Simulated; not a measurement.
**Mn3Sn: which magnetic order is lowest**

Does Mn3Sn prefer parallel or opposed moments?

Calculated with an electronic-structure code; PBE; plane-wave spin-polarised DFT, collinear, PAW, self-consistent single point; PAW set soft_1.

**Measured values to reproduce.**

“Flat band-engineered spin-density wave and the emergent multi-k magnetic state in the topological kagome metal Mn3Sn” (2023, arxiv:2306.04312) quotes from earlier work for Mn3Sn, hexagonal kagome, inverse triangular antiferromagnet (bulk crystal): moment (ordered moment per Mn, earlier study) 3 ± 0.01 μB [literature value from an earlier study, temperature not stated; this work finds about …].

## (1) The starting structure

Symmetry: P6_3/mmc, No. 194, hexagonal system. Conventional cell: a = 5.670 Å, b = 5.670 Å, c = 4.530 Å, α = 90.00°, β = 90.00°, γ = 120.00°. Nearest to Mn lie 4 Sn at 2.79 to 2.84 Å and 8 Mn at 2.80 to 2.84 Å. Sn has 12 Mn at 2.79 to 2.84 Å nearest. Farther neighbours are not listed.

## (2) Start 1: ferro ++++++

The first start has every moment pointing the same way.

The input, input.yaml:

```yaml
crystal:
  lattice:
    - [5.67, 0.0, 0.0]
    - [-2.835, 4.9103640395, 0.0]
    - [0.0, 0.0, 4.53]
  atoms:
    - { symbol: Mn, position: [0.833, 0.666, 0.25], spin: 3.5 }
    - { symbol: Mn, position: [0.167, 0.833, 0.75], spin: 3.5 }
    - { symbol: Mn, position: [0.334, 0.167, 0.25], spin: 3.5 }
    - { symbol: Mn, position: [0.167, 0.334, 0.75], spin: 3.5 }
    - { symbol: Mn, position: [0.833, 0.167, 0.25], spin: 3.5 }
    - { symbol: Mn, position: [0.666, 0.833, 0.75], spin: 3.5 }
    - { symbol: Sn, position: [0.3333333333, 0.6666666667, 0.25] }
    - { symbol: Sn, position: [0.6666666667, 0.3333333333, 0.75] }
magnetization:
  spin_polarized: true
kpoints:
  mp_grid: { grid: [8, 8, 8] }
hamiltonian:
  xc: pbe
  pseudopotentials: { kind: paw, paw: { folder: soft_1 } }
scf:
  occupations: { method: fermi_dirac, width: 0.05 }
  lower_state_search: "off"
checkpoint:
  write: ground.run
  compress: false
  write_wavefunctions: false
  write_every: 100000
output:
  write_density: true
  write_potential: true
  elf: true
  volumetric_format: npy
```

On the command line:

```
$ dft run input.yaml --threads 4 --pin off --max-ram 15360MiB --backend cpu --events-out ev --progress --plain --runs-dir out
```

Numbers of over 12 decimals in the logs are rounded to 6 here.

Log:

```text
Engine: dft, aarch64-unknown-linux-gnu
Pseudopotentials: kind: paw
Pseudopotential: Mn, paw, valence charge 15, recommended cutoff 420 eV (normal), soft_1/Mn.paw
Pseudopotential: Sn, paw, valence charge 14, recommended cutoff 420 eV (normal), soft_1/Sn.paw
Functional definition: PBE
  parameter kappa = 0.804
  parameter beta = 0.066725
  exchange = pbe_x(kappa = kappa, mu = beta*pi^2/3)
  correlation = pbe_c(beta = beta)
Crystal: 8 atoms, lattice volume = 126.123 Å³
Basis set: ecut = 420 eV, 2451 PW (Γ)
Bands: 84, of which v1, the nominal top of the filled ones, is band 59 counted from 1 (58 counted from 0)
Symmetry: 24 space group operations
Space group: P63/mmc (ITA 194), of the structure as read, at distance tolerance 5.0e-5 Å
Magnetic group: BNS 194.263 (UNI 1493), of the structure as read, at distance tolerance 5.0e-5 Å
k-points: 50 of 512
Non-local potential: Mn, projectors of the file, l = 0: 3, l = 1: 2, l = 2: 3, l = 3: 1
Non-local potential: Sn, projectors of the file, l = 0: 2, l = 1: 2, l = 2: 2, l = 3: 1
PAW form: soft (Blöchl's): semilocal exchange-correlation on the pseudo side does not see the compensation charge
PAW one-centre angular grid: Mn, 590 points (default); XC on 64 Gauss nodes
PAW one-centre angular grid: Sn, 590 points (default); XC on 64 Gauss nodes
Initial density: superposition of atomic densities (chi_scale 0.1, normalization cell)
Starting moments: Σ|m| = 21 μB on 6 of 8 sites
Initial wavefunctions: pseudopotential atomic-orbital guess
Functional: x = pbe(κ = 0.804, μ = 0.219515), c = pbe(β = 0.066725)
SCF iter   1: F=—  HF=-35440.297157 eV  |F-HF|=—  |Δ(HF+E_count)|=         —  Δρ=2.60e-2 (↑2.60e-2 ↓2.55e-2)  dr2=3.96e0  dr2_m=9.41e-2  M=19.216 μB ∫|m|=19.925 μB  β_m=0.30  ethr=3.10e-3  ⟨swp⟩=5.8  Hψ=30996  notcnv=0  defer=28
Mixer restart at iter 1: flushing history
preconditioner: auto → Kerker (q_TF=auto, 2.698 Å⁻¹)  [metal: Δε(μ)=0.008 eV  Ē_g=11.591 eV  σ=0.050 eV  W_gap=0.04  n_scr=44 (ndim 8)  ℏωp=27.7 eV  f_vac=0.000  D(μ)=5.30/eV (n_scr^D=44)]
spin=Collinear: Kerker preconditioning applied to the charge; magnetization (m = ρ↑ − ρ↓) channel mixes plain (no charge-response kernel on spin).
spin-set hold released at iteration 1 (the charge has settled, or the pull on large starting moments outlasts its swing): the magnetisation degrees of freedom join the quasi-Newton model from the next iteration; the mixer history was flushed
SCF iter   2: F=—  HF=-35440.065325 eV  |F-HF|=—  |Δ(HF+E_count)|=   2.32e-1  Δρ=1.59e-2 (↑1.22e-2 ↓1.59e-2)  dr2=1.48e0  dr2_m=6.42e-2  M=19.065 μB ∫|m|=19.833 μB  β_m=0.45  ethr=3.10e-3  ⟨swp⟩=2.0  Hψ=11072  notcnv=0  defer=874
SCF iter   3: F=—  HF=-35439.942587 eV  |F-HF|=—  |Δ(HF+E_count)|=   1.23e-1  Δρ=8.10e-3 (↑7.19e-3 ↓8.10e-3)  dr2=5.05e-1  dr2_m=1.14e-2  M=18.926 μB ∫|m|=19.828 μB  β_m=0.52  ethr=1.25e-3  ⟨swp⟩=2.0  Hψ=10393  notcnv=0  defer=873
SCF iter   4: F=—  HF=-35439.838704 eV  |F-HF|=—  |Δ(HF+E_count)|=   1.04e-1  Δρ=2.33e-3 (↑2.16e-3 ↓2.33e-3)  dr2=2.89e-2  dr2_m=2.46e-4  M=18.820 μB ∫|m|=19.811 μB  β_m=0.75  ethr=4.28e-4  ⟨swp⟩=2.2  Hψ=12522  notcnv=0  defer=872
SCF iter   5: F=—  HF=-35439.836977 eV  |F-HF|=—  |Δ(HF+E_count)|=   1.73e-3  Δρ=1.10e-3 (↑9.50e-4 ↓1.10e-3)  dr2=5.25e-3  dr2_m=2.73e-5  M=18.850 μB ∫|m|=19.832 μB  β_m=0.88  ethr=2.45e-5  ⟨swp⟩=2.0  Hψ=11625  notcnv=0  defer=871
SCF iter   6: F=—  HF=-35439.835438 eV  |F-HF|=—  |Δ(HF+E_count)|=   1.54e-3  Δρ=7.55e-4 (↑7.55e-4 ↓2.50e-4)  dr2=9.48e-4  dr2_m=8.27e-5  M=18.869 μB ∫|m|=19.852 μB  β_m=0.94  ethr=4.45e-6  ⟨swp⟩=2.0  Hψ=9793  notcnv=0  defer=871
SCF iter   7: F=—  HF=-35439.835488 eV  |F-HF|=—  |Δ(HF+E_count)|=   4.93e-5  Δρ=3.13e-4 (↑3.13e-4 ↓9.99e-5)  dr2=1.69e-4  dr2_m=1.53e-5  M=18.871 μB ∫|m|=19.854 μB  β_m=0.97  ethr=8.04e-7  ⟨swp⟩=2.0  Hψ=9640  notcnv=0  defer=871
SCF iter   8: F=—  HF=-35439.835462 eV  |F-HF|=—  |Δ(HF+E_count)|=   2.60e-5  Δρ=2.33e-5 (↑2.33e-5 ↓1.35e-5)  dr2=1.48e-6  dr2_m=1.51e-7  M=18.872 μB ∫|m|=19.855 μB  β_m=0.98  ethr=1.43e-7  ⟨swp⟩=2.0  Hψ=9584  notcnv=0  defer=871
SCF iter   9: F=—  HF=-35439.835462 eV  |F-HF|=—  |Δ(HF+E_count)|=   3.85e-7  Δρ=4.50e-6 (↑4.20e-6 ↓4.50e-6)  dr2=9.13e-8  dr2_m=1.02e-9  M=18.872 μB ∫|m|=19.855 μB  β_m=0.97  ethr=8.47e-11  ⟨swp⟩=8.4  Hψ=36781  notcnv=0
SCF iter  10: F=-35439.835462 eV  HF=-35439.835462 eV  |F-HF|=1.76e-8  |Δ(HF+E_count)|=   2.29e-8  Δρ=2.16e-6 (↑2.16e-6 ↓2.01e-6)  dr2=1.98e-8  dr2_m=1.02e-10  M=18.872 μB ∫|m|=19.855 μB  ethr=7.73e-11  ⟨swp⟩=1.0  Hψ=19812  notcnv=0
SCF 1 converged in 10 iterations: F = -35439.835462 eV  dr2 = 1.98e-8
  greatest PAW one-centre occupation: 1.000 electrons in one spin orbital (limit 2), on the Mn atom at site 5 (counted from 0), in its partial waves of l = 0
SCF converged after 10 iterations
Magnetization: 18.8719 μB (68.4360 up, 49.5640 down)
Absolute magnetization: 19.8686 μB (∫|ρ↑−ρ↓|, with the PAW one-centre terms)
Spin contamination: 0.3913 ħ² per cell (⟨S²⟩ above its minimum at these occupations)
Per-site moments (μB) at R_I (Å): [(3.149804, 1.151946), (3.149804, 1.151946), (3.149804, 1.151946), (3.149804, 1.151946), (3.149804, 1.151946), (3.149804, 1.151946), (-0.129031, 1.151946), (-0.129031, 1.151946)]
Free energy (F): -35439.835462 eV
Harris-Foulkes:  -35439.835462 eV  (|F-HF|=1.76e-8)
Internal energy: -35439.793180 eV  (E = F + TS)
E sigma→0 (E₀):  -35439.814321 eV
Entropy (-TS):   -0.042282 eV (-5.285 meV/atom)
Fermi energy:    15.116214 eV
--- Per-component energies (eV) ---
  E_band       = -1432.535428
  E_kinetic    = 2239.105057
  E_local      = -14395.301819  (includes V_loc(G=0)·N_el)
  E_nonlocal   = 3066.795266
  E_hartree    = 5712.107109
  E_xc         = -901.015940
  E_vxc        = -990.674327  (∫ρ·V_xc dr)
  E_paw        = -16722.393977  (= ΣΔE_a)
  E_vpaw       = -2776.660798  (= ΣTr[D̂ρ^β])
  E_aug_tail   = 0.001250  (compensation charges beyond the density's cutoff)
  E_ewald      = -14439.090126
  E_smearing   = -0.042282  (= −TS)
  E_closure    = 0.000000  (closes the sum)
  Σ components = -35439.835462   (vs F -35439.835462, Δ=0.00e0)
--- Band table (eV; the first three rows and the last of 100) ---
  k-point 0 ↑: bands = [... 55 lower, 13.6371, 13.6371, 13.7564, 13.7564, 13.9758, 13.9758, 13.9892, 13.9892, ... 21 higher]
  k-point 1 ↑: bands = [... 55 lower, 13.6332, 13.6332, 13.6954, 13.6954, 13.9701, 13.9701, 13.9931, 13.9931, ... 21 higher]
  k-point 2 ↑: bands = [... 55 lower, 13.5948, 13.5948, 13.5979, 13.5979, 13.9617, 13.9617, 13.9644, 13.9644, ... 21 higher]
  k-point 49 ↓: bands = [... 55 lower, 15.8986, 16.3600, 16.3600, 16.4438, 16.4438, 16.8362, 16.8362, 17.0657, ... 21 higher]
```

The job ended after 20 s (4 threads of Arm Neoverse V2, shared host; peak memory 0.98 GiB).

In the SCF lines HF is the Harris–Foulkes energy and dr2 the Hartree energy of the density residual, in eV; the loop may stop once dr2 is under the threshold and the program's other checks hold. Hψ counts applications of the Hamiltonian.

Site moment by atom:

| atom | site moment (μB) |
| --- | --- |
| Mn1 | 3.15 |
| Mn2 | 3.15 |
| Mn3 | 3.15 |
| Mn4 | 3.15 |
| Mn5 | 3.15 |
| Mn6 | 3.15 |
| Sn7 | -0.13 |
| Sn8 | -0.13 |

The run ends ferromagnetic, with moments up to 3.15 μB.

Spin density in the ab plane at fractional z = 0.250, with atoms of Mn and Sn within 0.2 Å of it.

Values in e/Å³, 16 rows by 16 columns, each cell a mean:
```
0.0 0.0 0.0 0.1 0.1 0.0 0.0 0.0 0.0 0.0 0.1 0.1 0.1 0.0 0.0 0.0
0.1 0.0 0.0 0.0 0.0 0.0 0.0 0.0 0.0 0.0 0.0 0.0 0.0 0.0 0.1 0.1
0.1 0.0 0.0 0.0 0.0 0.0 0.0 0.0 0.0 0.0 0.0 0.0 0.0 0.2 0.3 0.3
0.2 0.0 0.0 0.0 0.0 0.0 0.0 0.0 0.0 0.0 0.0 0.1 0.3 1.1 1.5 0.7
0.2 0.0 0.0 0.0 0.0 0.0 0.0 0.0 0.0 0.0 0.0 0.3 1.5 4.2 3.6 1.0
0.1 0.0 0.0 0.0 0.0 0.0 0.0 0.0 0.0 0.0 0.1 0.7 3.0 5.0 2.4 0.5
0.0 0.0 0.0 0.0 0.0 0.0 0.0 0.0 0.0 0.0 0.1 0.6 1.6 1.5 0.5 0.1
0.0 0.0 0.0 0.0 0.0 0.0 0.0 0.0 0.0 0.0 0.1 0.2 0.4 0.3 0.1 0.0
0.0 0.0 0.0 0.0 0.0 0.0 0.0 0.0 0.0 0.0 0.0 0.1 0.1 0.0 0.0 0.0
0.1 0.0 0.0 0.0 0.0 0.0 0.1 0.1 0.1 0.0 0.0 0.0 0.0 0.0 0.1 0.1
0.1 0.0 0.0 0.0 0.1 0.2 0.3 0.2 0.1 0.0 0.0 0.0 0.0 0.1 0.3 0.3
0.2 0.0 0.0 0.1 0.3 1.2 1.6 0.7 0.2 0.0 0.0 0.0 0.3 1.1 1.6 0.8
0.1 0.0 0.0 0.2 1.4 4.5 3.5 0.9 0.1 0.0 0.0 0.2 1.6 4.3 3.6 0.9
0.1 0.0 0.1 0.6 2.7 5.0 2.3 0.4 0.1 0.0 0.1 0.6 2.9 4.8 2.3 0.4
0.0 0.0 0.1 0.6 1.6 1.7 0.6 0.1 0.0 0.0 0.1 0.7 1.7 1.6 0.6 0.1
0.0 0.0 0.1 0.2 0.4 0.3 0.1 0.0 0.0 0.0 0.1 0.3 0.4 0.2 0.1 0.0
```
Columns run along a (5.7 Å), rows up along b (5.7 Å). Atoms in or near the plane, at fractional coordinates: Mn at (0.83, 0.67), Mn at (0.33, 0.17), Mn at (0.83, 0.17), Sn at (0.33, 0.67).

Valence density in the ab plane at fractional z = 0.250, with atoms of Mn and Sn within 0.2 Å of it. It is the smooth field of the valence electrons, not physical close to the nuclei.

Ten steps, logarithmic in the rise over the least value, from '0' (0 e/Å³) to '9' (23 e/Å³), each cell a mean:
```
0001100000011000
0000011110000000
1000134321001233
2001466531013675
2013687620037996
0025787410158984
0025764200157751
0023431000134310
0011110000011000
0000000000000000
1000023310001233
2001367520014675
1003799620037996
0015898410158984
0015775100157751
0013431000134310
```
Columns run along a (5.7 Å), rows up along b (5.7 Å). Atoms in or near the plane, at fractional coordinates: Mn at (0.83, 0.67), Mn at (0.33, 0.17), Mn at (0.83, 0.17), Sn at (0.33, 0.67).

ELF in the ab plane at fractional z = 0.250, with atoms of Mn and Sn within 0.2 Å of it. It is the smooth field of the valence electrons, not physical close to the nuclei.

Ten even steps from '_' (0.00) to '@' (0.75), each cell a mean:
```
----::::::--========::::::::----
::--======================--::::
::--++++==--::----==++==--::----
::--++==--..__..--==++::--**##++
::--==--..____..--==----**@@@@++
::==--::______::====::==%%@@%%==
--==--::____::--==--::++####==::
====----::--======--::--==--::--
==============--------::::------
::==++++++--::::::==++++==--::::
::--++++::::----::--**++--::----
::--==::--**##++----++----**##++
::------**@@@@++::------**@@@@++
::--::==%%@@##==::--::++%%@@##==
--::::==####==::----::++####==::
--::::--==--::--==--::--==--::--
```
Columns run along a (5.7 Å), rows up along b (5.7 Å). Atoms in or near the plane, at fractional coordinates: Mn at (0.83, 0.67), Mn at (0.33, 0.17), Mn at (0.83, 0.17), Sn at (0.33, 0.67).

## (3) Run 2 (antiferro +++−−−)

Opposed moments come next; the k mesh has the same density, so that energies compare.

input.yaml, the sections that differ from step 2:

```yaml
crystal:
  lattice:
    - [5.67, 0.0, 0.0]
    - [-2.835, 4.9103640395, 0.0]
    - [0.0, 0.0, 4.53]
  atoms:
    - { symbol: Mn, position: [0.833, 0.666, 0.25], spin: 3.5 }
    - { symbol: Mn, position: [0.167, 0.833, 0.75], spin: 3.5 }
    - { symbol: Mn, position: [0.334, 0.167, 0.25], spin: 3.5 }
    - { symbol: Mn, position: [0.167, 0.334, 0.75], spin: -3.5 }
    - { symbol: Mn, position: [0.833, 0.167, 0.25], spin: -3.5 }
    - { symbol: Mn, position: [0.666, 0.833, 0.75], spin: -3.5 }
    - { symbol: Sn, position: [0.3333333333, 0.6666666667, 0.25] }
    - { symbol: Sn, position: [0.6666666667, 0.3333333333, 0.75] }
# magnetization, kpoints, hamiltonian, scf, checkpoint: as in step 2
# output: removed
```

Log:

```text
[...]
Crystal: 8 atoms, lattice volume = 126.123 Å³
Basis set: ecut = 420 eV, 2451 PW (Γ)
Bands: 84, of which v1, the nominal top of the filled ones, is band 59 counted from 1 (58 counted from 0)
Symmetry: 4 space group operations
[...]
k-points: 105 of 512 (time reversal used)
[...]
Starting moments: Σ|m| = 21 μB on 6 of 8 sites
Starting magnetic order: antiferromagnet; an inversion exchanges its spin sublattices: spin-degenerate at every k-point
[...]
iter 1 solved again at ethr=2.61e-3 eV; its pass at ethr=3.10e-3 eV (dr2=3.08e0 eV) is discarded
[...]
SCF iter  16: F=-35439.571784 eV  HF=-35439.571784 eV  |F-HF|=3.86e-8  |Δ(HF+E_count)|=   1.01e-7  Δρ=4.92e-6 (↑4.48e-6 ↓4.92e-6)  dr2=6.11e-8  dr2_m=7.58e-9  M=-0.000 μB ∫|m|=18.951 μB  ethr=8.47e-11  ⟨swp⟩=1.0  Hψ=33837  notcnv=0
SCF 1 converged in 16 iterations: F = -35439.571784 eV  dr2 = 6.11e-8
[...]
SCF converged after 16 iterations
Magnetization: -0.0000 μB (59.0000 up, 59.0000 down)
Absolute magnetization: 18.9606 μB (∫|ρ↑−ρ↓|, with the PAW one-centre terms)
[...]
Per-site moments (μB) at R_I (Å): [(2.962508, 1.151946), (3.142081, 1.151946), (2.962508, 1.151946), (-2.962506, 1.151946), (-3.142099, 1.151946), (-2.962506, 1.151946), (0.00274307, 1.151946), (-0.0027432, 1.151946)]
Free energy (F): -35439.571784 eV
[...]
Internal energy: -35439.470630 eV  (E = F + TS)
E sigma→0 (E₀):  -35439.521207 eV
Entropy (-TS):   -0.101154 eV (-12.644 meV/atom)
Fermi energy:    15.126616 eV
[...]
```

The job ended after 69 s (4 threads; peak memory 1.6 GiB).

Site moment by atom:

| atom | site moment (μB) |
| --- | --- |
| Mn1 | 2.96 |
| Mn2 | 3.14 |
| Mn3 | 2.96 |
| Mn4 | -2.96 |
| Mn5 | -3.14 |
| Mn6 | -2.96 |
| Sn7 | 0.00 |
| Sn8 | 0.00 |

The run ends antiferromagnetic, with moments up to 3.14 μB, 33.0 meV an atom above the first run in free energy.

## (4) Order 3, typed as antiferro +−+−+−

The density is converged from the given moments; the state reached depends on that start.

input.yaml, the sections that differ from step 3:

```yaml
crystal:
  lattice:
    - [5.67, 0.0, 0.0]
    - [-2.835, 4.9103640395, 0.0]
    - [0.0, 0.0, 4.53]
  atoms:
    - { symbol: Mn, position: [0.833, 0.666, 0.25], spin: 3.5 }
    - { symbol: Mn, position: [0.167, 0.833, 0.75], spin: -3.5 }
    - { symbol: Mn, position: [0.334, 0.167, 0.25], spin: 3.5 }
    - { symbol: Mn, position: [0.167, 0.334, 0.75], spin: -3.5 }
    - { symbol: Mn, position: [0.833, 0.167, 0.25], spin: 3.5 }
    - { symbol: Mn, position: [0.666, 0.833, 0.75], spin: -3.5 }
    - { symbol: Sn, position: [0.3333333333, 0.6666666667, 0.25] }
    - { symbol: Sn, position: [0.6666666667, 0.3333333333, 0.75] }
# magnetization, kpoints, hamiltonian, scf, checkpoint: as in step 3
```

Log:

```text
[...]
Crystal: 8 atoms, lattice volume = 126.123 Å³
Basis set: ecut = 420 eV, 2451 PW (Γ)
Bands: 84, of which v1, the nominal top of the filled ones, is band 59 counted from 1 (58 counted from 0)
Symmetry: 12 space group operations
[...]
k-points: 50 of 512 (time reversal used)
[...]
Starting moments: Σ|m| = 21 μB on 6 of 8 sites
[...]
Per-site moments (μB) at R_I (Å): [(2.964839, 1.151946), (-2.964842, 1.151946), (2.964839, 1.151946), (-2.964842, 1.151946), (2.964839, 1.151946), (-2.964842, 1.151946), (-0.00730066, 1.151946), (0.00730101, 1.151946)]
Free energy (F): -35439.903341 eV
[...]
Internal energy: -35439.818616 eV  (E = F + TS)
E sigma→0 (E₀):  -35439.860979 eV
Entropy (-TS):   -0.084725 eV (-10.591 meV/atom)
Fermi energy:    15.132487 eV
[...]
[key lines of the parts left out:]
SCF converged after 13 iterations
Magnetization: -0.0000 μB (59.0000 up, 59.0000 down)
```

Wall time 29 s (4 threads); peak memory 1 GiB.

Site moment by atom:

| atom | site moment (μB) |
| --- | --- |
| Mn1 | 2.96 |
| Mn2 | -2.96 |
| Mn3 | 2.96 |
| Mn4 | -2.96 |
| Mn5 | 2.96 |
| Mn6 | -2.96 |
| Sn7 | -0.01 |
| Sn8 | 0.01 |

The run ends antiferromagnetic, with moments up to 2.96 μB, 8.48 meV an atom below the first run in free energy.

(Part 1 of 2 ends here.)

[Logs and program files are shortened in this print: banners, set-up blocks, solver, clock and traceback lines can be left out without a mark of their own.]

[Logs are printed without paths, hosts, clocks, repeated set-up lines and the standing remarks that a program may print on its own settings, such as how far it seeks lower states.]

[Hosts, paths, dates, database ids (printed as entryN), source tags and the programs' standing remarks are cut or masked in the printed files.]

[Where a cell is said to come from a database of computed structures, the database is the Materials Project.]
